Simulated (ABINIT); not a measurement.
# BiOCl (P4/nmm): a self-consistent loop beyond G0W0, cycle by cycle

Wanted: G0W0 and self-consistent gaps of BiOCl (P4/nmm), with the cost of the cycles.

Calculated with ABINIT 10.8.3; PBEsol and many-body steps on it, plane waves.

**What was measured.**

- Gap 3.44 eV: optical gap from Tauc plot; UV-vis diffuse reflectance; powder (hydrothermal powder) (“Synergistic Piezo-Photocatalysis of BiOCl/NaNbO3 Heterojunction Piezoelectric Composite for High-Efficient Organic Pollutant Degradation”, 2022, pmc:8839476).

- Gap 3.36 eV: optical gap from Kubelka-Munk/Tauc analysis; UV-vis diffuse reflectance; powder (solvothermal hierarchical microspheres made without additive) (“Hydrothermal Crystallization of Bismuth Oxychlorides (BiOCl) Using Different Shape Control Reagents”, 2021, pmc:8123882).

Most raw output is cut from this account.

## Step 1: The structure

It takes space group P4/nmm (No. 129, tetragonal). Conventional cell: a = 3.886 Å, b = 3.886 Å, c = 7.349 Å, α = 90.00°, β = 90.00°, γ = 90.00°. Nearest to Bi lie 4 O at 2.31 Å and 4 Cl at 3.06 Å. Nearest to Cl lie 4 Bi at 3.06 Å. O has 4 Bi at 2.31 Å nearest. Farther neighbours and most contacts between anions are not listed.

The cell and positions come from the Crystallography Open Database and are kept as given unless a step says otherwise. Spin-orbit coupling is left out unless a step names it.

## Step 2: Empty states on the mesh, 4×4×2 mesh, 119 bands

This step: ABINIT 10.8.3; DFT, PBEsol, plane waves, norm-conserving pseudopotentials.

The sums over transitions need many empty states on a uniform mesh; this step solves for them.

Input file run.abi:

```
acell 3*1.0 Angstrom
rprim 
  3.885510000000 0.000000000000 0.000000000000
  0.000000000000 3.885510000000 0.000000000000
  0.000000000000 0.000000000000 7.348900000000
ntypat 3
znucl 83 17 8
natom 6
typat 1 1 2 2 3 3
xred 
  0.500000000000 0.000000000000 0.329040000000
  0.000000000000 0.500000000000 0.670960000000
  0.000000000000 0.500000000000 0.147200000000
  0.500000000000 0.000000000000 0.852800000000
  0.000000000000 0.000000000000 0.500000000000
  0.500000000000 0.500000000000 0.500000000000
pp_dirpath "pseudos"
pseudos "Bi.upf, Cl.upf, O.upf"
ecut 42
ngkpt 4 4 2
nshiftk 1
shiftk 0 0 0
kptopt 1
chksymbreak 0
iscf -2
irdden 1
istwfk *1
nband 119
nbdbuf 10
tolwfr 1e-09
nstep 60
prtvol 0
indata_prefix "in"
outdata_prefix "out"
tmpdata_prefix "tmp"
```

On the command line:

```console
$ OMP_NUM_THREADS=1 mpirun -n 4 abinit run.abi > log
```

Wall time 2.3 min (4 MPI ranks of Arm Neoverse V1, shared host); peak memory 0.58 GiB; 9.2 min of CPU time.

Numbers from this step:

| Property | Result |
| --- | --- |
| gap | 2.623 eV |
| k of the valence top | 0.5, 0, 0.5 |
| k of the conduction bottom | 0, 0, 0.5 |
| least direct gap | 2.927 eV |
| k points computed | 12 |
| lowest point of the top converged band, above the valence top | 36.73 eV |

On this mesh the gap is 2.623 eV.

The density comes from a self-consistent run that is not shown.

## Step 3: Screening, 4×4×2 mesh, 109 bands, screening to 106.1 eV

The RPA dielectric matrix is built and inverted for each q.

This step: RPA screening on PBEsol, plane waves, norm-conserving pseudopotentials.

run.abi, as its differences from that of step 2:

```diff
@@ -24,10 +24,11 @@
 chksymbreak 0
-iscf -2
-irdden 1
 istwfk *1
-nband 119
-nbdbuf 10
-tolwfr 1e-09
-nstep 60
-prtvol 0
+occopt 1
+irdwfk 1
+optdriver 3
+nband 109
+ecuteps 3.9
+inclvkb 2
+awtr 1
+symchi 1
 indata_prefix "in"
```

Elapsed: 3.3 min, on 4 MPI ranks; peak memory 2.9 GiB; 13 min of CPU time.

Numbers from this step:

```
ε∞ with local fields, on this mesh, along the program's q direction : 6.049
the same without local fields                                       : 6.876
plasma frequency                                                    : 29.91 eV
plane waves in the screening matrix                                 : 281
```

Local fields lower ε∞ by 12 %. On a Γ-centred mesh this coarse the value itself is usually too large, while a short band sum pulls it down.

## Step 4: G0W0

The self-energy is evaluated for the states that the input lists, and the levels follow from it, in one-shot runs by the linearised quasiparticle equation.

This step: G0W0 on PBEsol, plane waves, norm-conserving pseudopotentials.

run.abi, as its differences from that of step 3:

```diff
@@ -27,8 +27,19 @@
 irdwfk 1
-optdriver 3
+optdriver 4
 nband 109
+gwcalctyp 0
+ecutsigx 42
+symsigma 1
+nkptgw 3
+kptgw 
+  0.5000000000 0.0000000000 0.5000000000
+  0.0000000000 0.0000000000 0.5000000000
+  0.0000000000 0.0000000000 0.0000000000
+bdgw 
+  35 38
+  35 38
+  35 38
 ecuteps 3.9
-inclvkb 2
-awtr 1
-symchi 1
+irdscr 1
+ppmodel 1
 indata_prefix "in"
```

The job ended after 29 s (4 MPI ranks; peak memory 2.5 GiB).

Numbers from this step:

| Item | Value |
| --- | --- |
| G0W0 gap on the points computed | 3.754 eV |
| starting gap on the mesh | 2.623 eV |
| k of the valence top | 0.5, 0, 0.5 |
| k of the conduction bottom | 0, 0, 0.5 |
| Z at the valence top | 0.795 |
| Z at the conduction bottom | 0.836 |
| least direct G0W0 gap on the computed points | 3.798 eV |

The gap on the mesh goes from 2.62 eV to 3.75 eV, a correction of +1.13 eV.

## Step 5: evGW0, cycle 1

This step: evGW0 on PBEsol, plane waves, norm-conserving pseudopotentials.

run.abi, as its differences from that of step 4:

```diff
@@ -29,14 +29,32 @@
 nband 109
-gwcalctyp 0
+gwcalctyp 10
 ecutsigx 42
 symsigma 1
-nkptgw 3
+nkptgw 12
 kptgw 
+  0.0000000000 0.0000000000 0.0000000000
+  0.2500000000 0.0000000000 0.0000000000
+  0.5000000000 0.0000000000 0.0000000000
+  0.2500000000 0.2500000000 0.0000000000
+  0.5000000000 0.2500000000 0.0000000000
+  0.5000000000 0.5000000000 0.0000000000
+  0.0000000000 0.0000000000 0.5000000000
+  0.2500000000 0.0000000000 0.5000000000
   0.5000000000 0.0000000000 0.5000000000
-  0.0000000000 0.0000000000 0.5000000000
-  0.0000000000 0.0000000000 0.0000000000
+  0.2500000000 0.2500000000 0.5000000000
+  0.5000000000 0.2500000000 0.5000000000
+  0.5000000000 0.5000000000 0.5000000000
 bdgw 
-  35 38
-  35 38
-  35 38
+  23 44
+  23 44
+  23 44
+  23 44
+  23 44
+  23 44
+  23 44
+  23 44
+  23 44
+  23 44
+  23 44
+  23 44
 ecuteps 3.9
```

Run time: 12 min. Hardware: 4 MPI ranks; peak memory 5.6 GiB; 48 min of CPU time.

This step gave:

```
quasiparticle gap on the mesh                         : 3.780 eV
gap of the density functional on the mesh             : 2.623 eV
k of the valence top                                  : 0.25, 0, 0.5
k of the conduction bottom                            : 0, 0, 0.5
Z at the valence top                                  : 0.787
Z at the conduction bottom                            : 0.836
least direct quasiparticle gap on the computed points : 3.963 eV
```

Against G0W0 in ABINIT (4×4×2 mesh, 109 bands, screening to 106.1 eV, Godby-Needs plasmon pole), the gap moves by +0.026 eV. This first cycle still uses the starting levels; it takes the full correction, at all points of the mesh, and its linearised value is 3.605 eV, which differs from the one-shot value, so the two runs differ in points or set-up as well.

## Step 6: evGW0, cycle 2

The corrected levels of the last cycle go back in.

run.abi, as its differences from that of step 5:

```diff
@@ -62,2 +62,3 @@
 ppmodel 1
+irdqps 1
 indata_prefix "in"
```

Elapsed: 12 min, on 4 MPI ranks; peak memory 5.6 GiB; 48 min of CPU time.

This step gave:

- quasiparticle gap on the mesh: 2.854 eV
- gap of the density functional on the mesh: 2.623 eV
- k of the valence top: 0, 0, 0.5
- k of the conduction bottom: 0, 0, 0.5
- least direct quasiparticle gap on the computed points: 2.854 eV

Against the cycle before, the gap moves by −0.926 eV.

## Step 7: evGW0, cycle 3

run.abi is that of step 6.

It took 12 min on 4 MPI ranks; peak memory 5.6 GiB.

Numbers from this step:

```yaml
quasiparticle_gap_on_the_mesh: 3.725 eV
gap_of_the_density_functional_on_the_mesh: 2.623 eV
k_of_the_valence_top: 0.25, 0, 0.5
k_of_the_conduction_bottom: 0, 0, 0.5
least_direct_quasiparticle_gap_on_the_computed_points: 3.92 eV
```

Against the cycle before, the gap moves by +0.871 eV.

## Step 8: evGW0, cycle 4

run.abi is that of step 7.

Wall time 12 min (4 MPI ranks); peak memory 5.6 GiB; 48 min of CPU time.

This step gave:

| Item | Value |
| --- | --- |
| quasiparticle gap on the mesh | 3.730 eV |
| gap of the density functional on the mesh | 2.623 eV |
| k of the valence top | 0.25, 0, 0.5 |
| k of the conduction bottom | 0, 0, 0.5 |
| least direct quasiparticle gap on the computed points | 3.930 eV |

Against the cycle before, the gap moves by +0.005 eV.

## Step 9: Screening, 4×4×2 mesh, 109 bands, screening to 106.1 eV

This step: RPA screening on PBEsol, plane waves, norm-conserving pseudopotentials.

Input file run.abi:

```
acell 3*1.0 Angstrom
rprim 
  3.885510000000 0.000000000000 0.000000000000
  0.000000000000 3.885510000000 0.000000000000
  0.000000000000 0.000000000000 7.348900000000
ntypat 3
znucl 83 17 8
natom 6
typat 1 1 2 2 3 3
xred 
  0.500000000000 0.000000000000 0.329040000000
  0.000000000000 0.500000000000 0.670960000000
  0.000000000000 0.500000000000 0.147200000000
  0.500000000000 0.000000000000 0.852800000000
  0.000000000000 0.000000000000 0.500000000000
  0.500000000000 0.500000000000 0.500000000000
pp_dirpath "pseudos"
pseudos "Bi.upf, Cl.upf, O.upf"
ecut 42
ngkpt 4 4 2
nshiftk 1
shiftk 0 0 0
kptopt 1
chksymbreak 0
istwfk *1
occopt 1
irdwfk 1
optdriver 3
nband 109
ecuteps 3.9
inclvkb 2
awtr 1
symchi 1
gwcalctyp 10
mbpt_sciss 1.349 eV
nqptdm 1
qptdm 
  0 0 0
indata_prefix "in"
outdata_prefix "out"
tmpdata_prefix "tmp"
```

Wall time 75 s (4 MPI ranks); peak memory 2.8 GiB.

This step gave:

```yaml
eps_infinity_with_local_fields_on_this_mesh_along_the_program_s_q_direction: 5.184
the_same_without_local_fields: 5.828
plasma_frequency: 29.91 eV
plane_waves_in_the_screening_matrix: 281
```

This screening uses the functional's bands under a rigid shift, the mean opening of the cycle before.

## Step 10: Screening, 4×4×2 mesh, 109 bands, screening to 106.1 eV

This step: RPA screening on PBEsol from quasiparticle energies, plane waves, norm-conserving pseudopotentials.

run.abi, as its differences from that of step 9:

```diff
@@ -33,7 +33,17 @@
 symchi 1
+irdqps 1
 gwcalctyp 10
-mbpt_sciss 1.349 eV
-nqptdm 1
+nqptdm 11
 qptdm 
-  0 0 0
+  0.2500000000 0.0000000000 0.0000000000
+  0.5000000000 0.0000000000 0.0000000000
+  0.2500000000 0.2500000000 0.0000000000
+  0.5000000000 0.2500000000 0.0000000000
+  0.5000000000 0.5000000000 0.0000000000
+  0.0000000000 0.0000000000 0.5000000000
+  0.2500000000 0.0000000000 0.5000000000
+  0.5000000000 0.0000000000 0.5000000000
+  0.2500000000 0.2500000000 0.5000000000
+  0.5000000000 0.2500000000 0.5000000000
+  0.5000000000 0.5000000000 0.5000000000
 indata_prefix "in"
```

Input file mrgscr.stdin:

```
2
merged
q0_SCR
out_SCR
1
```

On the command line:

```console
$ OMP_NUM_THREADS=1 mpirun -n 4 abinit run.abi > log; mrgscr < mrgscr.stdin
```

Run time: 2.2 min. Hardware: 4 MPI ranks; peak memory 2.6 GiB; 8.8 min of CPU time.

Numbers from this step:

```yaml
plasma_frequency: 29.91 eV
plane_waves_in_the_screening_matrix: 281
```

This screening reads the quasiparticle levels of the cycle before.

## Step 11: evGW, cycle 1

This step: evGW on PBEsol, plane waves, norm-conserving pseudopotentials.

run.abi, as its differences from that of step 10:

```diff
@@ -27,12 +27,10 @@
 irdwfk 1
-optdriver 3
+optdriver 4
 nband 109
-ecuteps 3.9
-inclvkb 2
-awtr 1
-symchi 1
-irdqps 1
 gwcalctyp 10
-nqptdm 11
-qptdm 
+ecutsigx 42
+symsigma 1
+nkptgw 12
+kptgw 
+  0.0000000000 0.0000000000 0.0000000000
   0.2500000000 0.0000000000 0.0000000000
@@ -48,2 +46,19 @@
   0.5000000000 0.5000000000 0.5000000000
+bdgw 
+  23 44
+  23 44
+  23 44
+  23 44
+  23 44
+  23 44
+  23 44
+  23 44
+  23 44
+  23 44
+  23 44
+  23 44
+ecuteps 3.9
+irdscr 1
+ppmodel 1
+irdqps 1
 indata_prefix "in"
```

On the command line:

```console
$ OMP_NUM_THREADS=1 mpirun -n 4 abinit run.abi > log
```

Elapsed: 12 min, on 4 MPI ranks; peak memory 5.6 GiB.

Numbers from this step:

```yaml
quasiparticle_gap_on_the_mesh: 3.989 eV
gap_of_the_density_functional_on_the_mesh: 2.623 eV
k_of_the_valence_top: 0.25, 0, 0.5
k_of_the_conduction_bottom: 0, 0, 0.5
least_direct_quasiparticle_gap_on_the_computed_points: 4.198 eV
```

Against G0W0 in ABINIT (4×4×2 mesh, 109 bands, screening to 106.1 eV, Godby-Needs plasmon pole), the gap moves by +0.235 eV.

## Step 12: Screening, 4×4×2 mesh, 109 bands, screening to 106.1 eV

This step: RPA screening on PBEsol, plane waves, norm-conserving pseudopotentials.

Input file run.abi:

```
acell 3*1.0 Angstrom
rprim 
  3.885510000000 0.000000000000 0.000000000000
  0.000000000000 3.885510000000 0.000000000000
  0.000000000000 0.000000000000 7.348900000000
ntypat 3
znucl 83 17 8
natom 6
typat 1 1 2 2 3 3
xred 
  0.500000000000 0.000000000000 0.329040000000
  0.000000000000 0.500000000000 0.670960000000
  0.000000000000 0.500000000000 0.147200000000
  0.500000000000 0.000000000000 0.852800000000
  0.000000000000 0.000000000000 0.500000000000
  0.500000000000 0.500000000000 0.500000000000
pp_dirpath "pseudos"
pseudos "Bi.upf, Cl.upf, O.upf"
ecut 42
ngkpt 4 4 2
nshiftk 1
shiftk 0 0 0
kptopt 1
chksymbreak 0
istwfk *1
occopt 1
irdwfk 1
optdriver 3
nband 109
ecuteps 3.9
inclvkb 2
awtr 1
symchi 1
gwcalctyp 10
mbpt_sciss 1.627 eV
nqptdm 1
qptdm 
  0 0 0
indata_prefix "in"
outdata_prefix "out"
tmpdata_prefix "tmp"
```

Run time: 74 s. Hardware: 4 MPI ranks; peak memory 2.9 GiB; 4.9 min of CPU time.

This step gave:

| Property | Result |
| --- | --- |
| ε∞ with local fields, on this mesh, along the program's q direction | 5.046 |
| the same without local fields | 5.662 |
| plasma frequency | 29.91 eV |
| plane waves in the screening matrix | 281 |

This screening uses the functional's bands under a rigid shift, the mean opening of the cycle before.

## Step 13: Screening, 4×4×2 mesh, 109 bands, screening to 106.1 eV

This step: RPA screening on PBEsol from quasiparticle energies, plane waves, norm-conserving pseudopotentials.

run.abi, as its differences from that of step 12:

```diff
@@ -33,7 +33,17 @@
 symchi 1
+irdqps 1
 gwcalctyp 10
-mbpt_sciss 1.627 eV
-nqptdm 1
+nqptdm 11
 qptdm 
-  0 0 0
+  0.2500000000 0.0000000000 0.0000000000
+  0.5000000000 0.0000000000 0.0000000000
+  0.2500000000 0.2500000000 0.0000000000
+  0.5000000000 0.2500000000 0.0000000000
+  0.5000000000 0.5000000000 0.0000000000
+  0.0000000000 0.0000000000 0.5000000000
+  0.2500000000 0.0000000000 0.5000000000
+  0.5000000000 0.0000000000 0.5000000000
+  0.2500000000 0.2500000000 0.5000000000
+  0.5000000000 0.2500000000 0.5000000000
+  0.5000000000 0.5000000000 0.5000000000
 indata_prefix "in"
```

mrgscr.stdin is that of step 10.

On the command line:

```console
$ OMP_NUM_THREADS=1 mpirun -n 4 abinit run.abi > log; mrgscr < mrgscr.stdin
```

Elapsed: 2.3 min, on 4 MPI ranks; peak memory 2.6 GiB; 9.1 min of CPU time.

This step gave:

| Item | Value |
| --- | --- |
| plasma frequency | 29.91 eV |
| plane waves in the screening matrix | 281 |

This screening reads the quasiparticle levels of the cycle before.

## Step 14: evGW, cycle 2

This step: evGW on PBEsol, plane waves, norm-conserving pseudopotentials.

run.abi, as its differences from that of step 13:

```diff
@@ -27,12 +27,10 @@
 irdwfk 1
-optdriver 3
+optdriver 4
 nband 109
-ecuteps 3.9
-inclvkb 2
-awtr 1
-symchi 1
-irdqps 1
 gwcalctyp 10
-nqptdm 11
-qptdm 
+ecutsigx 42
+symsigma 1
+nkptgw 12
+kptgw 
+  0.0000000000 0.0000000000 0.0000000000
   0.2500000000 0.0000000000 0.0000000000
@@ -48,2 +46,19 @@
   0.5000000000 0.5000000000 0.5000000000
+bdgw 
+  23 44
+  23 44
+  23 44
+  23 44
+  23 44
+  23 44
+  23 44
+  23 44
+  23 44
+  23 44
+  23 44
+  23 44
+ecuteps 3.9
+irdscr 1
+ppmodel 1
+irdqps 1
 indata_prefix "in"
```

On the command line:

```console
$ OMP_NUM_THREADS=1 mpirun -n 4 abinit run.abi > log
```

Run time: 12 min. Hardware: 4 MPI ranks; peak memory 5.6 GiB; 48 min of CPU time.

This step gave:

```
quasiparticle gap on the mesh                         : 4.019 eV
gap of the density functional on the mesh             : 2.623 eV
k of the valence top                                  : 0.25, 0, 0.5
k of the conduction bottom                            : 0, 0, 0.5
least direct quasiparticle gap on the computed points : 4.23 eV
```

Against the cycle before, the gap moves by +0.030 eV.

(Continued in part 2 of 2.)

[Paths, hosts, dates, memory and timing lines, banners, echoed tables and standing remarks are left out of the program output.]

[Logs are printed without paths, hosts, clocks, repeated set-up lines and the standing remarks that a program may print on its own settings, such as how far it seeks lower states.]

[Runs of the session that timed out or met a known fault of the program may be left out.]

[Hosts, paths, dates, database ids (printed as entryN), source tags and the programs' standing remarks are cut or masked in the printed files.]

[G0W0 gaps are taken among the corrected bands and points alone; a level outside them can change the order at an edge.]

[Where the unnamed code stands beside ABINIT at settings called matched, ABINIT's density can come from a denser mesh and the files from another edition; pairs whose starting gaps differed by over 0.03 eV were left out, so agreement reads better than it is.]
